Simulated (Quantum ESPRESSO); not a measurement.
# Monolayer GeS, strain +5 %: surface electronic structure, part 5 of 6

How far below the vacuum do the levels of monolayer GeS, strain +5 % lie, and where along the normal do they sit?

Quantum ESPRESSO 7.5; DFT, PBEsol, plane waves, ultrasoft GBRV pseudopotentials, scalar-relativistic.

So far: The starting structure; Projected DOS and spectra; Relaxing the atoms; Self-consistent run; Planar potential and vacuum level.

## Step 6: Projected DOS and spectra (continued)

Sums over each group's atoms; left-over states aren't shared out by site. Site centres, by row:

```csv
group,element,shell,occupied states,centre of occupied part (eV),centre up to the window's top (eV)
layer 1,Ge,3d,10,-24.04,-24.04
layer 1,Ge,4s,1.841,-6.283,-5.714
layer 1,Ge,4p,1.902,-4.036,0.8319
layer 1,S,3s,1.746,-11.47,-9.835
layer 1,S,3p,4.435,-3.018,-1.581
layer 2,S,3s,1.746,-11.47,-9.835
layer 2,S,3p,4.435,-3.018,-1.581
layer 2,Ge,3d,10,-24.04,-24.04
layer 2,Ge,4s,1.841,-6.283,-5.714
layer 2,Ge,4p,1.902,-4.036,0.8319
```

Window up to 5.3 eV. Shell moments, by row:

```csv
element,shell,occupied states an atom,centre of occupied part (eV),rms width of occupied part (eV),centre up to the window's top (eV),rms width up to the window's top (eV)
Ge,3d,10,-24.04,0.3938,-24.04,0.4335
Ge,4s,1.841,-6.283,3.585,-5.714,4.163
Ge,4p,1.902,-4.036,3.893,0.8319,4.378
S,3s,1.746,-11.47,2.748,-9.835,5.286
S,3p,4.435,-3.018,2.26,-1.581,3.451
```

Table of broadened DOS, unweighted empty DOS by E, zero at the valence-band maximum; read off at these points:

```csv
E (eV),"broadened DOS, unweighted empty DOS (states/eV/cell)"
-0.97,0
-0.77,0
-0.57,0
-0.37,0
-0.17,0
0.03,0
0.23,0
0.43,0
0.53,0
0.73,5.3e-6
0.93,1.9e-4
1.13,0.00345
1.33,0.0305
1.53,0.145
1.73,0.429
1.93,0.974
2.13,1.90
2.33,3.10
2.53,3.98
2.63,4.04
2.73,3.82
2.93,3.11
3.13,2.90
3.23,3.02
3.43,3.62
3.63,4.28
3.73,4.34
3.83,4.18
4.03,3.56
4.23,3.05
4.43,2.66
4.63,2.87
```

The spectra weight each projected shell by its atomic cross section (Dirac–Hartree–Slater) and angular factor, for unpolarised light with the analyser at 45° from the beam. Broadening, on top of any smearing of the DOS itself: a Gaussian of 0.3 eV and a Lorentzian of 0.2 eV plus 0 times the binding energy (full widths). Each atom is damped by exp[−depth/(λ cos θ)], θ = 30° from the normal, λ from the universal curve. Curves are cut 10 eV under the photon energy, above any shell that the free atom's threshold puts out of reach, or at the lower edge of the window: 11.1 eV at 21.2 eV, 24.4 eV at 60 eV, 24.4 eV at 1486.7 eV, 24.4 eV at 2150 eV and 24.4 eV at 5950 eV. Dipole terms alone, which is rough above 3 keV; no background, satellites or final-state effects.

Share of each shell in the spectrum's area (%), by photon energy:

```csv
shell,21.2 eV,60 eV,1486.7 eV,2150 eV,5950 eV
Ge 3d,0.0,79.5,79.9,72.5,40.7
Ge 4s,0.1,1.9,5.4,8.7,27.5
Ge 4p,19.9,0.8,2.9,3.9,6.6
S 3s,0.0,4.7,6.7,9.6,20.3
S 3p,80.0,13.1,5.1,5.4,4.8
```

## Step 7: Bands by layer

The bands are solved at chosen points on the fixed potential, and their plane-wave coefficients give each state's share by layer.

The input, bands.in:

```
&control
  calculation = 'bands'
  prefix = 'pes'
  outdir = './tmp'
  pseudo_dir = './pp'
  verbosity = 'high'
/
&system
  ibrav = 0
  nat = 4
  ntyp = 2
  ecutwfc = 40.0
  ecutrho = 200.0
  occupations = 'smearing'
  nbnd = 28
  smearing = 'fd'
  degauss = 0.00147
/
&electrons
  conv_thr = 2.4e-08
  mixing_beta = 0.3
  electron_maxstep = 120
  mixing_mode = 'local-TF'
  diago_full_acc = .true.
/
ATOMIC_SPECIES
Ge 72.6300 ge_pbesol_v1.4.uspp.F.UPF
S 32.0600 s_pbesol_v1.4.uspp.F.UPF
CELL_PARAMETERS angstrom
 3.828300230 0.000000000 0.000000000
 0.000000000 4.513948810 0.000000000
 0.000000000 0.000000000 17.681039090
ATOMIC_POSITIONS crystal
Ge 0.750000000 0.635402990 0.569890110
S 0.250000000 0.989997010 0.559309140
S 0.750000000 0.489997010 0.440690860
Ge 0.250000000 0.135402990 0.430109890
K_POINTS crystal
48
 0.50000000 0.00000000 0.00000000 1
 0.45833333 0.00000000 0.00000000 1
 0.41666667 0.00000000 0.00000000 1
 0.37500000 0.00000000 0.00000000 1
 0.33333333 0.00000000 0.00000000 1
 0.29166667 0.00000000 0.00000000 1
 ! [... 40 more points ...]
 0.50000000 0.08333333 0.00000000 1
 0.50000000 0.04166667 0.00000000 1
```

On the command line:

```console
OMP_NUM_THREADS=1 mpirun -n 4 pw.x -nk 4 -in bands.in > bands.out
```

What it wrote:

```text
[banner, memory and clock lines left out]
Program PWSCF v.7.5 starts

          URL

     Atomic positions and unit cell read from directory:
     ./tmp/pes.save/

     Message from routine setup:
     using ibrav=0 with symmetry is DISCOURAGED, use correct ibrav instead

     G-vector sticks info

     bravais-lattice index     =            0
     lattice parameter (alat)  =       7.2344  a.u.
     unit-cell volume          =    2061.8972 (a.u.)^3
     number of atoms/cell      =            4
     number of atomic types    =            2
     number of electrons       =        40.00
     number of Kohn-Sham states=           28
     kinetic-energy cutoff     =      40.0000  Ry
     charge density cutoff     =     200.0000  Ry
     Exchange-correlation= SLA  PW   PSX  PSC
                           (   1   4  10   8   0   0   0)

     celldm(1)=   7.234439  celldm(2)=   0.000000  celldm(3)=   0.000000
     celldm(4)=   0.000000  celldm(5)=   0.000000  celldm(6)=   0.000000

     crystal axes: (cart. coord. in units of alat)
               a(1) = (   1.000000   0.000000   0.000000 )
               a(2) = (   0.000000   1.179100   0.000000 )
               a(3) = (   0.000000   0.000000   4.618509 )

     reciprocal axes: (cart. coord. in units 2 pi/alat)
               b(1) = (  1.000000  0.000000  0.000000 )
               b(2) = (  0.000000  0.848104  0.000000 )
               b(3) = (  0.000000  0.000000  0.216520 )

     PseudoPot. # 1 for Ge read from file:
     ./pp/ge_pbesol_v1.4.uspp.F.UPF
     Pseudo is Ultrasoft + core correction, Zval = 14.0
     Generated by new atomic code, or converted to UPF format
     Using radial grid of  873 points,  6 beta functions with:
                l(1) =   0
                l(2) =   0
                l(3) =   1
                l(4) =   1
                l(5) =   2
                l(6) =   2
     Q(r) pseudized with  8 coefficients,  rinner =    1.400   1.400   1.400
                                                       1.400   1.400

     PseudoPot. # 2 for S  read from file:
     ./pp/s_pbesol_v1.4.uspp.F.UPF
     Pseudo is Ultrasoft + core correction, Zval =  6.0
     Generated by new atomic code, or converted to UPF format
     Using radial grid of  907 points,  6 beta functions with:
                l(1) =   0
                l(2) =   0
                l(3) =   1
                l(4) =   1
                l(5) =   2
                l(6) =   2
     Q(r) pseudized with  8 coefficients,  rinner =    1.300   1.300   1.300
                                                       1.300   1.300

     atomic species   valence    mass     pseudopotential
     Ge               14.00    72.63000     Ge( 1.00)
     S                 6.00    32.06000     S ( 1.00)

      4 Sym. Ops. (no inversion) found ( 3 have fractional translation)

                                    s                        frac. trans.

      isym =  1     identity

 cryst.   s( 1) = (     1          0          0      )
                  (     0          1          0      )
                  (     0          0          1      )

 cart.    s( 1) = (  1.0000000  0.0000000  0.0000000 )
                  (  0.0000000  1.0000000  0.0000000 )
                  (  0.0000000  0.0000000  1.0000000 )

      isym =  2     180 deg rotation - cart. axis [0,1,0]

 cryst.   s( 2) = (    -1          0          0      )    f =(  0.0000000 )
                  (     0          1          0      )       (  0.5000000 )
                  (     0          0         -1      )       (  0.0000000 )

 cart.    s( 2) = ( -1.0000000  0.0000000  0.0000000 )    f =(  0.0000000 )
                  (  0.0000000  1.0000000  0.0000000 )       (  0.5895500 )
                  (  0.0000000  0.0000000 -1.0000000 )       (  0.0000000 )

      isym =  3     inv. 180 deg rotation - cart. axis [0,0,1]

 cryst.   s( 3) = (     1          0          0      )    f =(  0.5000000 )
                  (     0          1          0      )       (  0.5000000 )
                  (     0          0         -1      )       (  0.0000000 )

 cart.    s( 3) = (  1.0000000  0.0000000  0.0000000 )    f =(  0.5000000 )
                  (  0.0000000  1.0000000  0.0000000 )       (  0.5895500 )
                  (  0.0000000  0.0000000 -1.0000000 )       (  0.0000000 )

      isym =  4     inv. 180 deg rotation - cart. axis [1,0,0]

 cryst.   s( 4) = (    -1          0          0      )    f =(  0.5000000 )
                  (     0          1          0      )       (  0.0000000 )
                  (     0          0          1      )       (  0.0000000 )

 cart.    s( 4) = ( -1.0000000  0.0000000  0.0000000 )    f =(  0.5000000 )
                  (  0.0000000  1.0000000  0.0000000 )       (  0.0000000 )
                  (  0.0000000  0.0000000  1.0000000 )       (  0.0000000 )

   Cartesian axes

     site n.     atom                  positions (alat units)
         1        Ge     tau(   1) = (   0.7500000   0.7492037   2.6320426  )
         2        S      tau(   2) = (   0.2500000   1.1673055   2.5831743  )
         3        S      tau(   3) = (   0.7500000   0.5777555   2.0353347  )
         4        Ge     tau(   4) = (   0.2500000   0.1596537   1.9864664  )

   Crystallographic axes

     site n.     atom                  positions (cryst. coord.)
         1        Ge     tau(   1) = (  0.7500000  0.6354030  0.5698901  )
         2        S      tau(   2) = (  0.2500000  0.9899970  0.5593091  )
         3        S      tau(   3) = (  0.7500000  0.4899970  0.4406909  )
         4        Ge     tau(   4) = (  0.2500000  0.1354030  0.4301099  )

     number of k points=    48  Fermi-Dirac smearing, width (Ry)=  0.0015
                       cart. coord. in units 2pi/alat
        k(    1) = (   0.5000000   0.0000000   0.0000000), wk =   0.0416667
        k(    2) = (   0.4583333   0.0000000   0.0000000), wk =   0.0416667
        k(    3) = (   0.4166667   0.0000000   0.0000000), wk =   0.0416667
        k(    4) = (   0.3750000   0.0000000   0.0000000), wk =   0.0416667
        k(    5) = (   0.3333333   0.0000000   0.0000000), wk =   0.0416667
        k(    6) = (   0.2916667   0.0000000   0.0000000), wk =   0.0416667
        k(    7) = (   0.2500000   0.0000000   0.0000000), wk =   0.0416667
        k(    8) = (   0.2083333   0.0000000   0.0000000), wk =   0.0416667
        k(    9) = (   0.1666667   0.0000000   0.0000000), wk =   0.0416667
        k(   10) = (   0.1250000   0.0000000   0.0000000), wk =   0.0416667
        k(   11) = (   0.0833333   0.0000000   0.0000000), wk =   0.0416667
        k(   12) = (   0.0416667   0.0000000   0.0000000), wk =   0.0416667
        k(   13) = (   0.0000000   0.0000000   0.0000000), wk =   0.0416667
        k(   14) = (   0.0000000   0.0353377   0.0000000), wk =   0.0416667
        k(   15) = (   0.0000000   0.0706754   0.0000000), wk =   0.0416667
        k(   16) = (   0.0000000   0.1060131   0.0000000), wk =   0.0416667
[...]
cryst. coord.
[...]
k(   41) = (   0.5000000   0.3333333   0.0000000), wk =   0.0416667
        k(   42) = (   0.5000000   0.2916667   0.0000000), wk =   0.0416667
        k(   43) = (   0.5000000   0.2500000   0.0000000), wk =   0.0416667
        k(   44) = (   0.5000000   0.2083333   0.0000000), wk =   0.0416667
        k(   45) = (   0.5000000   0.1666667   0.0000000), wk =   0.0416667
        k(   46) = (   0.5000000   0.1250000   0.0000000), wk =   0.0416667
        k(   47) = (   0.5000000   0.0833333   0.0000000), wk =   0.0416667
        k(   48) = (   0.5000000   0.0416667   0.0000000), wk =   0.0416667

     Dense  grid:    98489 G-vectors     FFT dimensions: (  36,  40, 160)

     Smooth grid:    70545 G-vectors     FFT dimensions: (  30,  36, 135)

     Dynamical RAM for                 wfc:       3.76 MB

     Dynamical RAM for     wfc (w. buffer):       3.76 MB

     Dynamical RAM for           str. fact:       3.01 MB

     Dynamical RAM for           local pot:       0.00 MB

     Dynamical RAM for          nlocal pot:       9.68 MB

     Dynamical RAM for                qrad:       2.27 MB

     Dynamical RAM for          rho,v,vnew:       9.78 MB

     Dynamical RAM for           G-vectors:       6.17 MB

     Dynamical RAM for          h,s,v(r/c):       0.14 MB

     Dynamical RAM for          <psi|beta>:       0.03 MB

     Dynamical RAM for                 psi:       7.53 MB

     Dynamical RAM for                hpsi:       7.53 MB

     Dynamical RAM for                spsi:       7.53 MB

     Dynamical RAM for      wfcinit/wfcrot:       7.55 MB

     Dynamical RAM for           addusdens:      71.76 MB

     The potential is recalculated from file :
     ./tmp/pes.save/charge-density

     negative rho (up, down):  6.883E-05 0.000E+00
     Starting wfcs are   26 randomized atomic wfcs +    2 random wfcs

     Band Structure Calculation
     Davidson diagonalization with overlap

     Computing kpt #:     1  of    12 on this pool

     Computing kpt #:     2  of    12 on this pool

     Computing kpt #:     3  of    12 on this pool

     Computing kpt #:     4  of    12 on this pool

     Computing kpt #:     5  of    12 on this pool

     Computing kpt #:     6  of    12 on this pool

     Computing kpt #:     7  of    12 on this pool

     Computing kpt #:     8  of    12 on this pool

     Computing kpt #:     9  of    12 on this pool

     Computing kpt #:    10  of    12 on this pool

     Computing kpt #:    11  of    12 on this pool

     Computing kpt #:    12  of    12 on this pool

     ethr =  6.00E-11,  avg # of iterations = 40.7

     End of band structure calculation

          k = 0.5000 0.0000 0.0000 (  8810 PWs)   bands (ev):

   -26.0151 -26.0151 -25.9988 -25.9988 -25.9760 -25.9760 -25.9618 -25.9618
   -25.9485 -25.9485 -14.3192 -14.3192  -9.6382  -9.6382  -5.1333  -5.1333
    -4.0284  -4.0284  -2.8542  -2.8542   0.1756   0.1756   1.1213   1.1213
     2.2636   2.2636   5.0575   5.0575

          k = 0.4583 0.0000 0.0000 (  8802 PWs)   bands (ev):

   -26.0151 -26.0149 -25.9992 -25.9987 -25.9767 -25.9754 -25.9621 -25.9615
   -25.9489 -25.9482 -14.4789 -14.1755  -9.8047  -9.4245  -5.1941  -5.1129
    -4.0839  -3.9828  -2.8517  -2.8236   0.0707   0.3247   0.9693   1.3461
     2.0047   2.5318   4.8433   5.0945

          k = 0.4167 0.0000 0.0000 (  8828 PWs)   bands (ev):

   -26.0149 -26.0145 -25.9998 -25.9988 -25.9773 -25.9748 -25.9623 -25.9611
   -25.9494 -25.9480 -14.6467 -14.0551  -9.9186  -9.1709  -5.2763  -5.1407
    -4.1606  -3.9384  -2.8282  -2.7543   0.0078   0.5131   0.9102   1.6066
     1.7825   2.7951   4.5734   4.9330

          k = 0.3750 0.0000 0.0000 (  8820 PWs)   bands (ev):

   -26.0146 -26.0140 -26.0006 -25.9992 -25.9780 -25.9743 -25.9623 -25.9606
   -25.9499 -25.9479 -14.8154 -13.9639  -9.9780  -8.8858  -5.3597  -5.2097
    -4.2610  -3.8978  -2.7961  -2.6517  -0.0108   0.7187   0.9495   1.5450
     1.9541   3.0351   4.3112   4.6996

          k = 0.3333 0.0000 0.0000 (  8804 PWs)   bands (ev):

   -26.0141 -26.0134 -26.0016 -25.9998 -25.9787 -25.9738 -25.9624 -25.9600
   -25.9505 -25.9479 -14.9789 -13.9039  -9.9860  -8.5788  -5.4275  -5.3045
    -4.3780  -3.8679  -2.7675  -2.5288   0.0275   0.8725   1.0717   1.4427
     2.2701   3.2212   4.0918   4.4601

          k = 0.2917 0.0000 0.0000 (  8804 PWs)   bands (ev):

   -26.0136 -26.0127 -26.0026 -26.0005 -25.9793 -25.9733 -25.9623 -25.9594
[...]
2.5656   3.3046   3.9508   4.2354

          k = 0.2500 0.0000 0.0000 (  8807 PWs)   bands (ev):

[...]
2.7992   3.2613   3.8939   4.0338

          k = 0.2083 0.0000 0.0000 (  8829 PWs)   bands (ev):

[...]
2.9925   3.1492   3.8568   3.8602

          k = 0.1667 0.0000 0.0000 (  8825 PWs)   bands (ev):

[...]
3.0273   3.2298   3.7167   3.8041

          k = 0.1250 0.0000 0.0000 (  8845 PWs)   bands (ev):

[...]
2.9208   3.5085   3.6046   3.7446

          k = 0.0833 0.0000 0.0000 (  8843 PWs)   bands (ev):

[...]
2.8397   3.5227   3.6895   3.7733

          k = 0.0417 0.0000 0.0000 (  8855 PWs)   bands (ev):

[...]
2.7880   3.4741   3.6478   3.9640

          k = 0.0000 0.0000 0.0000 (  8857 PWs)   bands (ev):

[...]
2.7697   3.4578   3.6313   4.0343

          k = 0.0000 0.0353 0.0000 (  8865 PWs)   bands (ev):

[...]
2.7810   3.4704   3.6375   3.9897

          k = 0.0000 0.0707 0.0000 (  8867 PWs)   bands (ev):

[...]
2.8145   3.5081   3.6545   3.8638

          k = 0.0000 0.1060 0.0000 (  8849 PWs)   bands (ev):

[...]
2.8688   3.5706   3.6757   3.6767

[...]
k = 0.5000 0.2827 0.0000 (  8824 PWs)   bands (ev):

[...]
3.6900   3.6900   4.8772   4.8772

          k = 0.5000 0.2474 0.0000 (  8828 PWs)   bands (ev):

[...]
3.3460   3.3460   4.8699   4.8699

          k = 0.5000 0.2120 0.0000 (  8792 PWs)   bands (ev):

[...]
2.9664   2.9664   4.8863   4.8863

          k = 0.5000 0.1767 0.0000 (  8822 PWs)   bands (ev):

[...]
2.5761   2.5761   4.9225   4.9225

          k = 0.5000 0.1414 0.0000 (  8826 PWs)   bands (ev):

[...]
2.2974   2.2974   4.9681   4.9681

          k = 0.5000 0.1060 0.0000 (  8812 PWs)   bands (ev):

[...]
-25.9485 -25.9485 -14.2973 -14.2973  -9.6164  -9.6164  -5.3158  -5.3158
    -4.2413  -4.2413  -2.7704  -2.7704   0.1825   0.1825   1.7841   1.7841
     2.2731   2.2731   5.0099   5.0099

          k = 0.5000 0.0707 0.0000 (  8816 PWs)   bands (ev):

   -26.0151 -26.0151 -25.9988 -25.9988 -25.9760 -25.9760 -25.9618 -25.9618
   -25.9485 -25.9485 -14.3092 -14.3092  -9.6282  -9.6282  -5.2194  -5.2194
    -4.1342  -4.1342  -2.8008  -2.8008   0.1382   0.1382   1.4590   1.4590
     2.2677   2.2677   5.0387   5.0387

          k = 0.5000 0.0353 0.0000 (  8814 PWs)   bands (ev):

   -26.0151 -26.0151 -25.9988 -25.9988 -25.9760 -25.9760 -25.9618 -25.9618
   -25.9485 -25.9485 -14.3167 -14.3167  -9.6357  -9.6357  -5.1556  -5.1556
    -4.0573  -4.0573  -2.8374  -2.8374   0.1556   0.1556   1.2165   1.2165
     2.2647   2.2647   5.0533   5.0533

     XML data file, pseudopotentials, collected wavefunctions

                                        0.00s GPU  (     567 calls)
```

Run time: 33 s. Hardware: 4 MPI ranks of Arm Neoverse V2, shared host; 2.2 min of CPU time.

A(k,E), total over k along the path and E. Zero: valence-band maximum.

Ten even steps from '_' (0.0 eV⁻¹) to '@' (5.3 eV⁻¹), each cell a mean:
```
____..::--****++++##**--::____________==..______::--________
__::::::==----::------==--..______..++..__....____::--______
==....::______....______::----==++**++++++++++++++++%%##++++
..==::..--::::::::::::....==####**==::==++++++++::....==::..
==::====--==--::..__..--==--....__..==--______..==--____==++
::====--====----==****--::..____..==..____________::==____..
++--::::....::----::::--..::==++==..________________..++++++
________________________..::..______________________________
____________________________________________________________
____________________________________________________________
______..::::::::::::....::::..__....________________________
--==++==--..______::====::::==++====++==----------========--
::....__....::----..____....__________..::::::::::........::
::::::::::::::::::::::------......______________________..::
==----::..__________..--==**@@@@++++++--____________::++++==
::......::------==++++====::....==..__::==::__..--++--....::
====++++==------::----..__________==..__..==++++::::==++====
________..::::::::..________________==++==++++++++==::______
______________________________________....__________________
__________..::::::..________________________________________
________::..______..::______________________________________
______::______________::..__________________________________
```
Columns: k along the path (Å⁻¹) from 0 to 3.03 (not evenly spaced); rows upwards: E (eV) from -6.41 to 5.63.

[end of part 5 of 6]

[Logs are printed without paths, hosts, clocks, repeated set-up lines and the standing remarks that a program may print on its own settings, such as how far it seeks lower states.]

[Hosts, paths, dates, database ids (printed as entryN), source tags and the programs' standing remarks are cut or masked in the printed files.]

[Maps of the electrostatic potential energy from the unnamed code leave out the sawtooth potential of an applied field or a dipole correction, so their vacuum need not be flat; work functions include it.]
